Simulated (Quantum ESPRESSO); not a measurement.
# NiH2O2: energy against a fixed spin moment

How stiff is the total moment of NiH2O2, and does E(M) have further minima?

Calculated with Quantum ESPRESSO 7.5; PBE; plane waves with GBRV 1.5 PBE potentials, no spin-orbit coupling.

## 1. The starting structure

Symmetry: P-3m1, No. 164, trigonal system. The conventional cell has a = 3.127 Å, b = 3.127 Å, c = 4.606 Å, α = 90.00°, β = 90.00°, γ = 120.00°. Nearest to Ni lie 6 O at 2.06 Å. Nearest to H lie 1 O at 1.10 Å. Nearest to O lie 1 H at 1.10 Å and 3 Ni at 2.06 Å. Farther neighbours and most contacts between anions are not listed.

The cell comes from the Crystallography Open Database.

## 2. The free run

pw.in reads:

```
&CONTROL
  calculation = 'scf'
  prefix = 'pwscf'
  outdir = './tmp'
  pseudo_dir = './pseudo'
  disk_io = 'nowf'
  tprnfor = .true.
  tstress = .true.
/
&SYSTEM
  ibrav = 0
  celldm(1) = 8
  nat = 5
  ntyp = 3
  ecutwfc = 40
  ecutrho = 280
  nbnd = 42
  occupations = 'smearing'
  smearing = 'fd'
  degauss = 0.00734986
  nspin = 2
  starting_magnetization(1) = 0.1111
  starting_magnetization(2) = 0
  starting_magnetization(3) = 0
/
&ELECTRONS
  conv_thr = 1d-08
  electron_maxstep = 150
  mixing_beta = 0.1
/
ATOMIC_SPECIES
Ni     58.6934 ni_pbe_v1.4.uspp.F.UPF
H       1.0080 h_pbe_v1.4.uspp.F.UPF
O      15.9990 o_pbe_v1.2.uspp.F.UPF
CELL_PARAMETERS alat
   0.7385994558100    0.0000000000000    0.0000000000000
  -0.3692997279050    0.6396458919639    0.0000000000000
   0.0000000000000    0.0000000000000    1.0880098162533
ATOMIC_POSITIONS crystal
Ni      0.0000000000    0.0000000000    0.0000000000
H       0.3333333333    0.6666666667    0.4537000000
H       0.6666666667    0.3333333333    0.5463000000
O       0.3333333333    0.6666666667    0.2153000000
O       0.6666666667    0.3333333333    0.7847000000
K_POINTS automatic
8 8 8 0 0 0
```

The run is started by

```sh
OMP_NUM_THREADS=1 mpirun -n 2 pw.x -nk 2 -in pw.in > pw.out
```

Log:

```text
Program PWSCF v.7.5 starts

     Message from routine setup:
     using ibrav=0 with symmetry is DISCOURAGED, use correct ibrav instead

     K-points division:     npool     =       2
     Subspace diagonalization in iterative solution of the eigenvalue problem:

     G-vector sticks info
     --------------------
     sticks:   dense  smooth     PW     G-vecs:    dense   smooth      PW
     Sum         673     379    121                20795     8993    1567

     Using Slab Decomposition

     bravais-lattice index     =            0
     lattice parameter (alat)  =       8.0000  a.u.
     unit-cell volume          =     263.1791 (a.u.)^3
     number of atoms/cell      =            5
     number of atomic types    =            3
     number of electrons       =        32.00
     number of Kohn-Sham states=           42
     kinetic-energy cutoff     =      40.0000  Ry
     charge density cutoff     =     280.0000  Ry
     scf convergence threshold =      1.0E-08
     mixing beta               =       0.1000
     number of iterations used =            8  plain     mixing
     Exchange-correlation= SLA  PW   PBE  PBE
                           (   1   4   3   4   0   0   0)

     celldm(1)=   8.000000  celldm(2)=   0.000000  celldm(3)=   0.000000
     celldm(4)=   0.000000  celldm(5)=   0.000000  celldm(6)=   0.000000

     crystal axes: (cart. coord. in units of alat)
               a(1) = (   0.738599   0.000000   0.000000 )
               a(2) = (  -0.369300   0.639646   0.000000 )
               a(3) = (   0.000000   0.000000   1.088010 )

     reciprocal axes: (cart. coord. in units 2 pi/alat)
               b(1) = (  1.353914  0.781683 -0.000000 )
               b(2) = (  0.000000  1.563365  0.000000 )
               b(3) = (  0.000000 -0.000000  0.919109 )

     PseudoPot. # 1 for Ni read from file:
     ni_pbe_v1.4.uspp.F.UPF
     Pseudo is Ultrasoft + core correction, Zval = 18.0
     Generated by new atomic code, or converted to UPF format
     Using radial grid of  865 points,  6 beta functions with:
                l(1) =   0
                l(2) =   0
                l(3) =   1
                l(4) =   1
                l(5) =   2
                l(6) =   2
     Q(r) pseudized with 10 coefficients,  rinner =    0.980   0.980   0.980
                                                       0.980   0.980

     PseudoPot. # 2 for H  read from file:
     h_pbe_v1.4.uspp.F.UPF
     Pseudo is Ultrasoft, Zval =  1.0
     Generated by new atomic code, or converted to UPF format
     Using radial grid of  615 points,  2 beta functions with:
                l(1) =   0
                l(2) =   0
     Q(r) pseudized with  8 coefficients,  rinner =    0.700

     PseudoPot. # 3 for O  read from file:
     o_pbe_v1.2.uspp.F.UPF
     Pseudo is Ultrasoft + core correction, Zval =  6.0
     Generated by new atomic code, or converted to UPF format
     Using radial grid of  737 points,  5 beta functions with:
                l(1) =   0
                l(2) =   0
                l(3) =   1
                l(4) =   1
                l(5) =   2
     Q(r) pseudized with  8 coefficients,  rinner =    0.900   0.900   0.900
                                                       0.900   0.900

     atomic species   valence    mass     pseudopotential
     Ni               18.00    58.69340     Ni( 1.00)
     H                 1.00     1.00800     H ( 1.00)
     O                 6.00    15.99900     O ( 1.00)

     Starting magnetic structure
     atomic species   magnetization
     Ni              0.111
     H               0.000
     O               0.000

     12 Sym. Ops., with inversion, found

   Cartesian axes

     site n.     atom                  positions (alat units)
         1        Ni     tau(   1) = (   0.0000000   0.0000000   0.0000000  )
         2        H      tau(   2) = (  -0.0000000   0.4264306   0.4936301  )
         3        H      tau(   3) = (   0.3692997   0.2132153   0.5943798  )
         4        O      tau(   4) = (  -0.0000000   0.4264306   0.2342485  )
         5        O      tau(   5) = (   0.3692997   0.2132153   0.8537613  )

     number of k points=    65  Fermi-Dirac smearing, width (Ry)=  0.0073
                       cart. coord. in units 2pi/alat
        k(    1) = (   0.0000000   0.0000000   0.0000000), wk =   0.0019531
        k(    2) = (   0.0000000   0.0000000   0.1148887), wk =   0.0039062
        k(    3) = (   0.0000000   0.0000000   0.2297773), wk =   0.0039062
        k(    4) = (   0.0000000   0.0000000   0.3446660), wk =   0.0039062
        k(    5) = (   0.0000000   0.0000000  -0.4595547), wk =   0.0019531
        [... 60 further k-points ...]

     Dense  grid:    20795 G-vectors     FFT dimensions: (  32,  32,  48)

     Smooth grid:     8993 G-vectors     FFT dimensions: (  24,  24,  36)

     Check: negative core charge=   -0.000009
     Generating pointlists ...
     new r_m :   0.2007 (alat units)  1.6056 (a.u.) for type    1
     new r_m :   0.1070 (alat units)  0.8560 (a.u.) for type    2
     new r_m :   0.1070 (alat units)  0.8560 (a.u.) for type    3

     Initial potential from superposition of free atoms

     starting charge      30.0000, renormalised to      32.0000
     Starting wfcs are   23 randomized atomic wfcs +   19 random wfcs

     Self-consistent Calculation

     iteration #  1     ecut=    40.00 Ry     beta= 0.10
     Davidson diagonalization with overlap
     ethr =  1.00E-02,  avg # of iterations =  5.8

     total energy              =    -407.05389590 Ry
     estimated scf accuracy    <      38.63568336 Ry

     total magnetization       =     1.13 Bohr mag/cell
     absolute magnetization    =     1.15 Bohr mag/cell

     iteration #  2     ecut=    40.00 Ry     beta= 0.10
     Davidson diagonalization with overlap
     ethr =  1.00E-02,  avg # of iterations =  2.0

     total energy              =    -410.31508087 Ry
     estimated scf accuracy    <       0.90665129 Ry

     total magnetization       =     1.94 Bohr mag/cell
     absolute magnetization    =     1.96 Bohr mag/cell

     iteration #  3     ecut=    40.00 Ry     beta= 0.10
     Davidson diagonalization with overlap
     ethr =  2.83E-03,  avg # of iterations =  1.0

     total energy              =    -410.08748583 Ry
     estimated scf accuracy    <       0.53263385 Ry

     total magnetization       =     1.94 Bohr mag/cell
     absolute magnetization    =     1.95 Bohr mag/cell

     [... further iterations left out ...]

     iteration # 12     ecut=    40.00 Ry     beta= 0.10
     Davidson diagonalization with overlap
     ethr =  1.72E-08,  avg # of iterations =  1.6

     total energy              =    -410.17468656 Ry
     estimated scf accuracy    <       0.00000110 Ry

     total magnetization       =     2.00 Bohr mag/cell
     absolute magnetization    =     2.04 Bohr mag/cell

     iteration # 13     ecut=    40.00 Ry     beta= 0.10
     Davidson diagonalization with overlap
     ethr =  3.44E-09,  avg # of iterations =  1.4

     total energy              =    -410.17475281 Ry
     estimated scf accuracy    <       0.00000007 Ry

     total magnetization       =     2.00 Bohr mag/cell
     absolute magnetization    =     2.05 Bohr mag/cell

     iteration # 14     ecut=    40.00 Ry     beta= 0.10
     Davidson diagonalization with overlap
     ethr =  2.12E-10,  avg # of iterations =  2.0

     total energy              =    -410.17480738 Ry
     estimated scf accuracy    <       0.00000005 Ry

     total magnetization       =     2.00 Bohr mag/cell
     absolute magnetization    =     2.05 Bohr mag/cell

     iteration # 15     ecut=    40.00 Ry     beta= 0.10
     Davidson diagonalization with overlap
     ethr =  1.49E-10,  avg # of iterations =  2.0

     Magnetic moment per site  (integrated on atomic sphere of radius R)
     atom   1 (R=0.201)  charge= 15.5781  magn=  1.5848
     atom   2 (R=0.107)  charge=  0.4102  magn=  0.0018
     atom   3 (R=0.107)  charge=  0.4102  magn=  0.0018
     atom   4 (R=0.107)  charge=  2.4660  magn=  0.1025
     atom   5 (R=0.107)  charge=  2.4660  magn=  0.1025

     End of self-consistent calculation

     Number of k-points >= 100: set verbosity='high' to print the bands.

     the Fermi energy is     8.0585 ev

!    total energy              =    -410.17504106 Ry
     estimated scf accuracy    <          3.9E-09 Ry
     smearing contrib. (-TS)   =      -0.00012959 Ry
     internal energy E=F+TS    =    -410.17491147 Ry

     The total energy is F=E-TS. E is the sum of the following terms:
     one-electron contribution =    -331.68006815 Ry
     hartree contribution      =     179.95698744 Ry
     xc contribution           =     -51.47839032 Ry
     ewald contribution        =    -206.97344045 Ry

     total magnetization       =     2.00 Bohr mag/cell
     absolute magnetization    =     2.05 Bohr mag/cell

     convergence has been achieved in  15 iterations

     Forces acting on atoms (cartesian axes, Ry/au):

     atom    1 type  1   force =     0.00000000    0.00000000    0.00000000
     atom    2 type  2   force =    -0.00000000   -0.00000000   -0.13539654
     atom    3 type  2   force =     0.00000000    0.00000000    0.13539654
     atom    4 type  3   force =     0.00000000    0.00000000    0.14564832
     atom    5 type  3   force =     0.00000000    0.00000000   -0.14564832

     Total force =     0.281232     Total SCF correction =     0.000046

     Computing stress (Cartesian axis) and pressure

          total   stress  (Ry/bohr**3)                   (kbar)     P=      -85.41
   0.00020195  -0.00000000   0.00000000           29.71       -0.00        0.00
   0.00000000   0.00020195   0.00000000            0.00       29.71        0.00
   0.00000000   0.00000000  -0.00214574            0.00        0.00     -315.65

=------------------------------------------------------------------------------=
   JOB DONE.
=------------------------------------------------------------------------------=
```

Elapsed: 56 s, on 2 MPI ranks of Arm Neoverse V2, shared host; peak memory 0.28 GiB.

Spin moment in the atom's sphere by atom:

```
atom  spin moment in the atom's sphere (μB)
 Ni1                                   1.58
  H2                                   0.00
  H3                                   0.00
  O4                                   0.10
  O5                                   0.10
```

This step gave:

```yaml
smearing_term_ts: 0.001763 eV
pressure: -8.541 GPa
magnetization: 1.998 μB
absolute_magnetization: 2.045 μB
final_state: ferromagnetic
```

## 3. Moment fixed at 0 μB

The two spin channels are filled to separate Fermi energies, so that the total moment meets the target. Half of the up one less the down one is the slope dE/dM.

pw.in, as its differences from that of step 2:

```diff
@@ -21,5 +21,6 @@
   nspin = 2
-  starting_magnetization(1) = 0.1111
+  starting_magnetization(1) = 0.0056
   starting_magnetization(2) = 0
   starting_magnetization(3) = 0
+  tot_magnetization = 0
 /
```

Log:

```text
     [... lines left out ...]
Program PWSCF v.7.5 starts
     [... lines left out ...]
     number of atoms/cell      =            5
     [... lines left out ...]
     number of electrons       =        32.00 (up:  16.00, down:  16.00)
     number of Kohn-Sham states=           42
     kinetic-energy cutoff     =      40.0000  Ry
     charge density cutoff     =     280.0000  Ry
     scf convergence threshold =      1.0E-08
     [... lines left out ...]
     12 Sym. Ops., with inversion, found
     [... lines left out ...]
     number of k points=    65  Fermi-Dirac smearing, width (Ry)=  0.0073
     [... lines left out ...]
     iteration # 14     ecut=    40.00 Ry     beta= 0.10
     [... lines left out ...]
     Magnetic moment per site  (integrated on atomic sphere of radius R)
     atom   1 (R=0.201)  charge= 15.6275  magn=  0.0000
     atom   2 (R=0.107)  charge=  0.4115  magn=  0.0000
     atom   3 (R=0.107)  charge=  0.4115  magn=  0.0000
     atom   4 (R=0.107)  charge=  2.4595  magn= -0.0000
     atom   5 (R=0.107)  charge=  2.4595  magn= -0.0000
     [... lines left out ...]
     the spin up/dw Fermi energies are     8.1987    8.1988 ev
!    total energy              =    -410.13524861 Ry
     estimated scf accuracy    <          2.0E-09 Ry
     smearing contrib. (-TS)   =      -0.00929838 Ry
     [... lines left out ...]
     total magnetization       =    -0.00 Bohr mag/cell
     absolute magnetization    =     0.00 Bohr mag/cell
     convergence has been achieved in  14 iterations
     [... lines left out ...]
     Total force =     0.234918     Total SCF correction =     0.000085
     [... lines left out ...]
          total   stress  (Ry/bohr**3)                   (kbar)     P=      -90.55
     [... lines left out ...]
```

It took 52 s on 2 MPI ranks; peak memory 0.28 GiB; 1.7 min of CPU time.

Numbers from this step:

```yaml
magnetization: 0 μB
absolute_magnetization: 0 μB
half_the_difference_of_the_two_fermi_energies: -0.1 meV
largest_moment: 0 μB
```

## 4. Moment fixed at 0.27 μB

pw.in, as its differences from that of step 3:

```diff
@@ -21,6 +21,6 @@
   nspin = 2
-  starting_magnetization(1) = 0.0056
+  starting_magnetization(1) = 0.015
   starting_magnetization(2) = 0
   starting_magnetization(3) = 0
-  tot_magnetization = 0
+  tot_magnetization = 0.27
 /
```

Log:

```text
     [... lines left out ...]
Program PWSCF v.7.5 starts
     [... lines left out ...]
     number of atoms/cell      =            5
     [... lines left out ...]
     number of electrons       =        32.00 (up:  16.14, down:  15.87)
     number of Kohn-Sham states=           42
     kinetic-energy cutoff     =      40.0000  Ry
     charge density cutoff     =     280.0000  Ry
     scf convergence threshold =      1.0E-08
     [... lines left out ...]
     12 Sym. Ops., with inversion, found
     [... lines left out ...]
     number of k points=    65  Fermi-Dirac smearing, width (Ry)=  0.0073
     [... lines left out ...]
     iteration # 14     ecut=    40.00 Ry     beta= 0.10
     [... lines left out ...]
     Magnetic moment per site  (integrated on atomic sphere of radius R)
     atom   1 (R=0.201)  charge= 15.6265  magn=  0.2318
     atom   2 (R=0.107)  charge=  0.4115  magn=  0.0001
     atom   3 (R=0.107)  charge=  0.4115  magn=  0.0001
     atom   4 (R=0.107)  charge=  2.4596  magn=  0.0100
     atom   5 (R=0.107)  charge=  2.4596  magn=  0.0100
     [... lines left out ...]
     the spin up/dw Fermi energies are     8.1072    8.2827 ev
!    total energy              =    -410.13611921 Ry
     estimated scf accuracy    <          2.7E-09 Ry
     smearing contrib. (-TS)   =      -0.00936474 Ry
     [... lines left out ...]
     total magnetization       =     0.27 Bohr mag/cell
     absolute magnetization    =     0.28 Bohr mag/cell
     convergence has been achieved in  14 iterations
     [... lines left out ...]
     Total force =     0.236066     Total SCF correction =     0.000077
     [... lines left out ...]
          total   stress  (Ry/bohr**3)                   (kbar)     P=      -90.16
     [... lines left out ...]
```

Wall time 52 s (2 MPI ranks); peak memory 0.28 GiB; 1.7 min of CPU time.

Spin moment in the atom's sphere by atom:

```
atom  spin moment in the atom's sphere (μB)
 Ni1                                  0.232
  H2                                  0.000
  H3                                  0.000
  O4                                  0.010
  O5                                  0.010
```

Read from the output:

```yaml
magnetization: 0.27 μB
absolute_magnetization: 0.278 μB
half_the_difference_of_the_two_fermi_energies: -87.7 meV
```

(Part 1 of 2 ends here.)

[Logs and program files are shortened in this print: banners, set-up blocks, solver, clock and traceback lines can be left out without a mark of their own.]

[Logs are printed without paths, hosts, clocks, repeated set-up lines and the standing remarks that a program may print on its own settings, such as how far it seeks lower states.]

[Hosts, paths, dates, database ids (printed as entryN), source tags and the programs' standing remarks are cut or masked in the printed files.]

[Where a cell is said to come from a database of computed structures, the database is the Materials Project.]
